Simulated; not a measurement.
## ZrO2: deformation potentials from strained cells

Wanted: volume and shear deformation potentials of ZrO2, with elastic constants from the same runs. The cell was relaxed beforehand at this level; its volume lies 0.9 % under that of the starting entry.

Method: DFT PBEsol, scalar-relativistic, plane waves, PAW; PAW set soft_1.

## (1) Set-up

It takes space group P2_1/c (No. 14, monoclinic). Conventional cell: a = 5.128 Å, b = 5.212 Å, c = 5.295 Å, α = 90.00°, β = 99.61°, γ = 90.00°. Nearest to Zr lie 7 O at 2.05 to 2.25 Å. O has 4 Zr at 2.15 to 2.25 Å nearest. O has 3 Zr at 2.05 to 2.15 Å nearest. Farther neighbours and most contacts between anions are not listed.

## (2) Tighter thresholds

The runs that follow take small differences, which need a base closer to rest than an ordinary relaxation gives.

The input, input.yaml:

```yaml
crystal:
  lattice:
    - [5.1275965918, 0.0, -0.0193512597]
    - [0.0, 5.2123606232, 0.0]
    - [-0.864038394, 0.0, 5.2238549782]
  atoms:
    - { symbol: Zr, position: [0.2771443493, 0.0432618598, 0.2094636968] }
    - { symbol: Zr, position: [0.7228556507, 0.5432618598, 0.2905363032] }
    - { symbol: Zr, position: [0.7228556507, 0.9567381402, 0.7905363032] }
    - { symbol: Zr, position: [0.2771443493, 0.4567381402, 0.7094636968] }
    - { symbol: O, position: [0.4486987334, 0.7577101862, 0.4796175922] }
    - { symbol: O, position: [0.5513012666, 0.2577101862, 0.0203824078] }
    - { symbol: O, position: [0.5513012666, 0.2422898138, 0.5203824078] }
    - { symbol: O, position: [0.4486987334, 0.7422898138, 0.9796175922] }
    - { symbol: O, position: [0.0700042218, 0.3365321965, 0.3412850316] }
    - { symbol: O, position: [0.9299957782, 0.8365321965, 0.1587149684] }
    - { symbol: O, position: [0.9299957782, 0.6634678035, 0.6587149684] }
    - { symbol: O, position: [0.0700042218, 0.1634678035, 0.8412850316] }
kpoints:
  mp_grid: { grid: [4, 4, 4] }
hamiltonian:
  xc: pbesol
  pseudopotentials: { kind: paw, paw: { folder: soft_1 }, xc_functional: pbe }
scf:
  occupations: { method: fixed }
output:
  forces: true
  stress: true
  eigenvalues: true
  write_density: true
  write_potential: true
  elf: true
  volumetric_format: npy
basis:
  ecutwfc: 600.0
relax:
  adjacent_minimum: "off"
  f_tol: 0.001
  max_steps: 60
  cell: { stress_tol: 0.01 }
```

Run with:

```sh
> dft run input.yaml --threads 4 --pin off --max-ram 10240MiB --backend cpu --events-out ev --progress --plain --runs-dir out
```

Numbers of over 12 decimals in the logs are rounded to 6 here.

Output:

```text
Engine: dft, x86_64-unknown-linux-gnu
Pseudopotentials: kind: paw
Pseudopotential: Zr, paw, valence charge 12, recommended cutoff 420 eV (normal), soft_1/Zr.paw
Pseudopotential: O, paw, valence charge 6, recommended cutoff 420 eV (normal), soft_1/O.paw
Functional definition: PBEsol
  exchange = pbesol_x
  correlation = pbesol_c
Crystal: 12 atoms, lattice volume = 139.530 Å³
[...]
- { symbol: O, position: [0.448654, 0.757720, 0.479542] }
    - { symbol: O, position: [0.551346, 0.257720, 0.020458] }
    - { symbol: O, position: [0.551346, 0.242280, 0.520458] }
    - { symbol: O, position: [0.448654, 0.742280, 0.979542] }
    - { symbol: O, position: [0.070012, 0.336516, 0.341306] }
    - { symbol: O, position: [0.929988, 0.836516, 0.158694] }
    - { symbol: O, position: [0.929988, 0.663484, 0.658694] }
    - { symbol: O, position: [0.070012, 0.163484, 0.841306] }
[key lines of the parts left out:]
SCF converged after 6 iterations
Free energy (F): -21023.247043 eV
Fermi energy:    10.444719 eV
P = ⅓ Tr σ = -0.0018 GPa (-0.018 kbar)
```

It took 34 s on 4 threads of Intel Xeon Platinum 8488C (Sapphire Rapids), shared host; peak memory 0.88 GiB; 2 min of CPU time.

Little changed from the start: no atom moved by 0.005 Å and no cell edge by 0.1 %.

A gap read on the k-mesh alone can miss the band edges.

This step gave:

```
free energy                         : -21023.2470 eV
pressure                            : -0.001831 GPa
energy per atom                     : -1751.9373 eV
volume per atom                     : 11.63 Å³/atom
VBM k                               : 0, 0, 0
CBM k                               : -0.5, 0, 0
gap on the ground-state mesh        : 3.595 eV
direct gap on the ground-state mesh : 3.677 eV
```

## (3) Curvature at the band edges

Central differences along 13 directions give the curvature at each extremum. Two step lengths are used, which the caption names.

The input, input.yaml:

```yaml
crystal:
  lattice:
    - [5.1278971826, 0.0, -0.0193436611]
    - [0.0, 5.2113738804, 0.0]
    - [-0.8640783965, 0.0, 5.2246255406]
  atoms:
    - { symbol: Zr, position: [0.2771583232, 0.043259812, 0.2094666969] }
    - { symbol: Zr, position: [0.7228416768, 0.543259812, 0.2905333031] }
    - { symbol: Zr, position: [0.7228416768, 0.956740188, 0.7905333031] }
    - { symbol: Zr, position: [0.2771583232, 0.456740188, 0.7094666969] }
    - { symbol: O, position: [0.4486542541, 0.7577197759, 0.4795418016] }
    - { symbol: O, position: [0.5513457459, 0.2577197759, 0.0204581984] }
    - { symbol: O, position: [0.5513457459, 0.2422802241, 0.5204581984] }
    - { symbol: O, position: [0.4486542541, 0.7422802241, 0.9795418016] }
    - { symbol: O, position: [0.070011593, 0.3365157866, 0.3413063571] }
    - { symbol: O, position: [0.929988407, 0.8365157866, 0.1586936429] }
    - { symbol: O, position: [0.929988407, 0.6634842134, 0.6586936429] }
    - { symbol: O, position: [0.070011593, 0.1634842134, 0.8413063571] }
kpoints:
  mp_grid: { grid: [4, 4, 4] }
hamiltonian:
  xc: pbesol
  pseudopotentials: { kind: paw, paw: { folder: soft_1 }, xc_functional: pbe }
scf:
  occupations: { method: gaussian, width: 0.01 }
  n_extra_bands: 18
output:
  eigenvalues: true
  eigenstates:
    kpoints:
      - [-0.5, 0.0, 0.0]
      - [-0.493470959, 0.0, -0.001100179]
      - [-0.5, 0.006635327, 0.0]
      - [-0.500024629, 0.0, 0.0066522]
      - [-0.49538327, 0.004691885, -0.000777944]
      - [-0.49538327, -0.004691885, -0.000777944]
      - [-0.495400686, 0.0, 0.003925872]
      - [-0.495365855, 0.0, -0.005481759]
      [... 204 more points cut here ...]
basis:
  ecutwfc: 600.0
checkpoint:
  read: start.run
  write: ck
  compress: false
  write_wavefunctions: false
  write_every: 100000
```

Output:

```text
Warning: checkpoint.read: basis.xc_grid differs: saved 2, current 1 (points along each axis for each point of the dense box; where the key is left out runs that use forces, runs that use the stress, dielectric runs by a finite field, finite-displacement phonons, runs of phonons.displacement_patterns under a GGA or a meta-GGA, phonons by method: dfpt, dielectric runs by the response, runs on support functions, runs on [...]
[...]
--- Band table (eV; the first three rows and the last of 30) ---
  k-point 0: bands = [... 44 lower, 9.7967, 9.9472, 10.2680, 10.4447, 14.4378, 14.8389, 15.1303, 15.4000, ... 14 higher]
  k-point 1: bands = [... 44 lower, 9.7975, 9.8816, 10.1009, 10.2216, 14.5201, 14.8612, 14.8695, 15.2722, ... 14 higher]
  k-point 2: bands = [... 44 lower, 9.6870, 9.6870, 9.9913, 9.9913, 14.6817, 14.6817, 14.9914, 14.9914, ... 14 higher]
  k-point 29: bands = [... 44 lower, 9.4108, 9.4108, 9.7774, 9.7774, 14.5354, 14.5354, 15.0940, 15.0940, ... 14 higher]
[key lines of the parts left out:]
SCF converged after 2 iterations
Free energy (F): -21023.247072 eV
Fermi energy:    12.242281 eV
```

The job ended after 28 s (4 threads; peak memory 1.7 GiB).

Numbers from this step:

```yaml
free_energy: -21023.2471 eV
gap: 3.595 eV
least_direct_gap_at_the_extrema: 3.649 eV
```

Principal masses from central differences at 0.008 and 0.03 1/Å; none where several bands meet, where no mass tensor could be fitted or where the gap at the point is too small for a parabola. Band extrema:

```csv
band,point,k1,k2,k3,valleys in the zone,degeneracy,E - E_VBM (eV),direct gap there (eV),m1 (m_e),m2 (m_e),m3 (m_e),DOS mass of one valley (m_e),conductivity mass (m_e),non-parabolicity (1/eV)
conduction,Y,-0.5,0,0,1,1,3.595,3.677,0.966,0.993,12,2.26,1.41,-
conduction,Γ,0,0,0,1,1,3.993,3.993,0.696,1.2,2.99,1.35,1.15,-
valence,Γ,0,0,0,1,1,0,3.993,1.89,2.09,16.1,3.99,2.8,-
valence,"(0.45,0,0.16)",0.4498,0,0.1574,2,1,-0.0393,3.649,1,1.36,14.1,2.68,1.66,-
```

The refined gap is 3.595 eV, within a few meV of the value on the ground-state mesh.

## (4) Strained cell: uniform, +0.5 %

Uniform scaling of the cell gives the volume potentials and the stiffness against it.

The cell differs from the one that the last finished run ended in (a 5.128 → 5.154 Å, b 5.211 → 5.237 Å, c 5.296 → 5.322 Å).

Edit input.yaml of step 3 so:

```diff
@@ -2,5 +2,5 @@
   lattice:
-    - [5.1278971826, 0.0, -0.0193436611]
-    - [0.0, 5.2113738804, 0.0]
-    - [-0.8640783965, 0.0, 5.2246255406]
+    - [5.1535366686, 0.0, -0.0194403794]
+    - [0.0, 5.2374307499, 0.0]
+    - [-0.8683987884, 0.0, 5.2507486683]
   atoms:
@@ -25,23 +25,15 @@
   occupations: { method: gaussian, width: 0.01 }
-  n_extra_bands: 18
+  n_extra_bands: 11
 output:
+  forces: true
+  stress: true
   eigenvalues: true
-  eigenstates:
-    kpoints:
-      - [-0.5, 0.0, 0.0]
-      - [-0.493470959, 0.0, -0.001100179]
-      - [-0.5, 0.006635327, 0.0]
-      - [-0.500024629, 0.0, 0.0066522]
-      - [-0.49538327, 0.004691885, -0.000777944]
-      - [-0.49538327, -0.004691885, -0.000777944]
-      - [-0.495400686, 0.0, 0.003925872]
-      - [-0.495365855, 0.0, -0.005481759]
-      [... 204 more points cut here ...]
+  eigenstates: { kpoints: [[0.5, 0.0, 0.0], [0.0, 0.0, 0.0], [0.0, 0.0, 0.0]] }
+  write_potential: true
+  volumetric_format: npy
 basis:
   ecutwfc: 600.0
-checkpoint:
-  read: start.run
-  write: ck
-  compress: false
-  write_wavefunctions: false
-  write_every: 100000
+relax:
+  adjacent_minimum: "off"
+  f_tol: 0.002
+  max_steps: 30
```

Output:

```text
[...]
- { symbol: O, position: [0.450503, 0.757418, 0.477795] }
    - { symbol: O, position: [0.549497, 0.257418, 0.022205] }
    - { symbol: O, position: [0.549497, 0.242582, 0.522205] }
    - { symbol: O, position: [0.450503, 0.742582, 0.977795] }
    - { symbol: O, position: [0.067536, 0.331953, 0.345567] }
    - { symbol: O, position: [0.932464, 0.831953, 0.154433] }
    - { symbol: O, position: [0.932464, 0.668047, 0.654433] }
    - { symbol: O, position: [0.067536, 0.168047, 0.845567] }
[key lines of the parts left out:]
SCF converged after 5 iterations
Free energy (F): -21023.227822 eV
Fermi energy:    12.016585 eV
P = ⅓ Tr σ = -2.9057 GPa (-29.057 kbar)
```

It took 34 s on 4 threads; peak memory 0.87 GiB.

The steps of the relaxation:

```csv
step,energy less that of the first step (eV),largest force component (eV/Å)
1,0.0000,0.0761
2,-0.0015,0.0385
3,-0.0024,0.0284
4,-0.0037,0.0100
5,-0.0039,0.0023
6,-0.0039,0.0003
```

Forces are held to the 4 operations that the run works with; a distortion that breaks them can't arise in this run.

The atoms that moved most (Å):

```csv
atom,dx,dy,dz,length
O11,0.016,0.024,-0.022,0.037
O9,-0.016,-0.024,0.022,0.037
O12,-0.016,0.024,0.022,0.037
O10,0.016,-0.024,-0.022,0.037
O6,-0.011,-0.002,0.009,0.014
O5,0.011,-0.002,-0.009,0.014
O7,-0.011,0.002,0.009,0.014
O8,0.011,0.002,-0.009,0.014
```

The relaxed structure:

```xyz
12
Lattice="5.1535 0.0000 -0.0194 0.0000 5.2374 0.0000 -0.8684 0.0000 5.2507" Properties=species:S:1:pos:R:3 pbc="T T T"
Zr    1.2430    0.2301    1.0958
Zr    3.4763    2.8488    1.5101
Zr    3.0421    5.0074    4.1355
Zr    0.8088    2.3886    3.7212
O     1.9068    3.9669    2.5000
O     2.8126    1.3482    0.1059
O     2.3784    1.2705    2.7313
O     1.4726    3.8892    5.1254
O     0.0480    1.7386    1.8132
O     4.6714    4.3573    0.7928
O     4.2372    3.4989    3.4181
O    -0.3862    0.8801    4.4385
```

From the run's Fermi level; bands 1 to 48 are filled. Levels at the listed points:

```csv
k1,k2,k3,band 46 (eV),band 47 (eV),band 48 (eV),band 49 (eV),band 50 (eV),band 51 (eV)
0.5,0,0,-2.349,-2.207,-1.876,1.796,2.701,2.777
0,0,0,-2.344,-1.974,-1.796,2.196,2.511,2.841
0,0,0,-2.344,-1.974,-1.796,2.196,2.511,2.841
```

The pressure is -2.91 GPa.

## (5) Strained cell: uniform, -0.5 %

The same strain reversed: the difference of the two runs gives the linear term.

The cell differs from the one that the last finished run ended in (a 5.154 → 5.102 Å, b 5.237 → 5.185 Å, c 5.322 → 5.269 Å).

Edit input.yaml of step 4 so:

```diff
@@ -2,5 +2,5 @@
   lattice:
-    - [5.1535366686, 0.0, -0.0194403794]
-    - [0.0, 5.2374307499, 0.0]
-    - [-0.8683987884, 0.0, 5.2507486683]
+    - [5.1022576967, 0.0, -0.0192469428]
+    - [0.0, 5.185317011, 0.0]
+    - [-0.8597580045, 0.0, 5.1985024129]
   atoms:
```

Output:

```text
[...]
Crystal: 12 atoms, lattice volume = 137.450 Å³
Basis set: ecut = 600 eV, 4591 PW (Γ), exchange–correlation on 90×90×90 points (8 copies of the dense FFT grid, shifted against one another)
Bands: 59, of which v1, the nominal top of the filled ones, is band 48 counted from 1 (47 counted from 0)
Symmetry: 4 space group operations
[...]
- { symbol: O, position: [0.446899, 0.758195, 0.481213] }
    - { symbol: O, position: [0.553101, 0.258195, 0.018787] }
    - { symbol: O, position: [0.553101, 0.241805, 0.518787] }
    - { symbol: O, position: [0.446899, 0.741805, 0.981213] }
    - { symbol: O, position: [0.073195, 0.342535, 0.336028] }
    - { symbol: O, position: [0.926805, 0.842535, 0.163972] }
    - { symbol: O, position: [0.926805, 0.657465, 0.663972] }
    - { symbol: O, position: [0.073195, 0.157465, 0.836028] }
[key lines of the parts left out:]
SCF converged after 5 iterations
Free energy (F): -21023.227874 eV
Fermi energy:    12.469637 eV
P = ⅓ Tr σ = 2.9605 GPa (29.605 kbar)
```

It took 30 s on 4 threads; peak memory 0.86 GiB.

Relaxation path:

```csv
step,energy less that of the first step (eV),largest force component (eV/Å)
1,0.0000,0.0793
2,-0.0016,0.0363
3,-0.0025,0.0267
4,-0.0045,0.0116
5,-0.0046,0.0030
6,-0.0046,0.0001
```

Forces are held to the 4 operations that the run works with; a distortion that breaks them can't arise in this run.

The atoms that moved most (Å):

```csv
atom,dx,dy,dz,length
O10,-0.021,0.031,0.027,0.046
O11,-0.021,-0.031,0.027,0.046
O12,0.021,-0.031,-0.027,0.046
O9,0.021,0.031,-0.027,0.046
O8,-0.010,-0.002,0.009,0.014
O7,0.010,-0.002,-0.009,0.014
O6,0.010,0.002,-0.009,0.014
O5,-0.010,0.002,0.009,0.014
```

The relaxed structure:

```xyz
12
Lattice="5.1023 0.0000 -0.0192 0.0000 5.1853 0.0000 -0.8598 0.0000 5.1985" Properties=species:S:1:pos:R:3 pbc="T T T"
Zr    1.2369    0.2213    1.0825
Zr    3.4355    2.8140    1.4975
Zr    3.0056    4.9640    4.0967
Zr    0.8070    2.3713    3.6818
O     1.8665    3.9315    2.4930
O     2.8059    1.3388    0.0870
O     2.3760    1.2538    2.6863
O     1.4366    3.8465    5.0922
O     0.0846    1.7762    1.7454
O     4.5878    4.3688    0.8346
O     4.1579    3.4092    3.4338
O    -0.3453    0.8165    4.3447
```

From the run's Fermi level; bands 1 to 48 are filled. Levels at the listed points:

```csv
k1,k2,k3,band 46 (eV),band 47 (eV),band 48 (eV),band 49 (eV),band 50 (eV),band 51 (eV)
0.5,0,0,-2.425,-2.147,-1.89,1.808,2.83,2.978
0,0,0,-2.235,-1.974,-1.808,2.195,2.693,2.942
0,0,0,-2.235,-1.974,-1.808,2.195,2.693,2.942
```

The pressure is 2.96 GPa.

## (6) Strained cell: along x, +0.5 %

A stretch along x gives the potentials and stresses for that axis.

The cell differs from the one that the last finished run ended in (a 5.102 → 5.154 Å, b 5.185 → 5.211 Å, c 5.269 → 5.296 Å).

Edit input.yaml of step 5 so:

```diff
@@ -2,5 +2,5 @@
   lattice:
-    - [5.1022576967, 0.0, -0.0192469428]
-    - [0.0, 5.185317011, 0.0]
-    - [-0.8597580045, 0.0, 5.1985024129]
+    - [5.1535366686, 0.0, -0.0193436611]
+    - [0.0, 5.2113738804, 0.0]
+    - [-0.8683987884, 0.0, 5.2246255406]
   atoms:
```

Output:

```text
[...]
Crystal: 12 atoms, lattice volume = 140.230 Å³
Basis set: ecut = 600 eV, 4677 PW (Γ), exchange–correlation on 90×90×90 points (8 copies of the dense FFT grid, shifted against one another)
Bands: 59, of which v1, the nominal top of the filled ones, is band 48 counted from 1 (47 counted from 0)
Symmetry: 4 space group operations
[...]
- { symbol: O, position: [0.449822, 0.757372, 0.479182] }
    - { symbol: O, position: [0.550178, 0.257372, 0.020818] }
    - { symbol: O, position: [0.550178, 0.242628, 0.520818] }
    - { symbol: O, position: [0.449822, 0.742628, 0.979182] }
    - { symbol: O, position: [0.068884, 0.334558, 0.342822] }
    - { symbol: O, position: [0.931116, 0.834558, 0.157178] }
    - { symbol: O, position: [0.931116, 0.665442, 0.657178] }
    - { symbol: O, position: [0.068884, 0.165442, 0.842822] }
[key lines of the parts left out:]
SCF converged after 4 iterations
Free energy (F): -21023.243695 eV
Fermi energy:    12.182112 eV
P = ⅓ Tr σ = -0.9406 GPa (-9.406 kbar)
```

Elapsed: 32 s, on 4 threads; peak memory 0.86 GiB; 2.1 min of CPU time.

Step by step:

```csv
step,energy less that of the first step (eV),largest force component (eV/Å)
1,0.0000,0.0640
2,-0.0004,0.0415
3,-0.0008,0.0129
4,-0.0009,0.0114
5,-0.0011,0.0022
6,-0.0011,0.0023
7,-0.0011,0.0001
```

The run keeps the 4 symmetry operations that it works with, so distortions that break them were not tested.

The atoms that moved most (Å):

```csv
atom,dx,dy,dz,length
O11,0.007,0.010,-0.008,0.015
O9,-0.007,-0.010,0.008,0.015
O12,-0.007,0.010,0.008,0.015
O10,0.007,-0.010,-0.008,0.015
O6,-0.006,-0.002,0.002,0.007
O5,0.006,-0.002,-0.002,0.007
O7,-0.006,0.002,0.002,0.007
O8,0.006,0.002,-0.002,0.007
```

The relaxed structure:

```xyz
12
Lattice="5.1535 0.0000 -0.0193 0.0000 5.2114 0.0000 -0.8684 0.0000 5.2246" Properties=species:S:1:pos:R:3 pbc="T T T"
Zr    1.2443    0.2253    1.0883
Zr    3.4750    2.8310    1.5046
Zr    3.0408    4.9861    4.1169
Zr    0.8101    2.3804    3.7006
O     1.9021    3.9469    2.4948
O     2.8173    1.3413    0.0981
O     2.3831    1.2644    2.7104
O     1.4679    3.8701    5.1072
O     0.0573    1.7435    1.7898
O     4.6620    4.3492    0.8032
O     4.2278    3.4679    3.4155
O    -0.3769    0.8622    4.4021
```

From the run's Fermi level; bands 1 to 48 are filled. Levels at the listed points:

```csv
k1,k2,k3,band 46 (eV),band 47 (eV),band 48 (eV),band 49 (eV),band 50 (eV),band 51 (eV)
0.5,0,0,-2.377,-2.198,-1.875,1.796,2.738,2.827
0,0,0,-2.317,-2.004,-1.796,2.196,2.533,2.836
0,0,0,-2.317,-2.004,-1.796,2.196,2.533,2.836
```

First to last step the energy falls by 0.001 eV; the largest move, 0.015 Å, is that of O11 and 3 other atoms alike.

(Part 1 of 2 ends here.)

[Launcher and loader lines and one remark on files are left out of these logs.]

[Logs are printed without paths, hosts, clocks, repeated set-up lines and the standing remarks that a program may print on its own settings, such as how far it seeks lower states.]

[Hosts, paths, dates, database ids (printed as entryN), source tags and the programs' standing remarks are cut or masked in the printed files.]
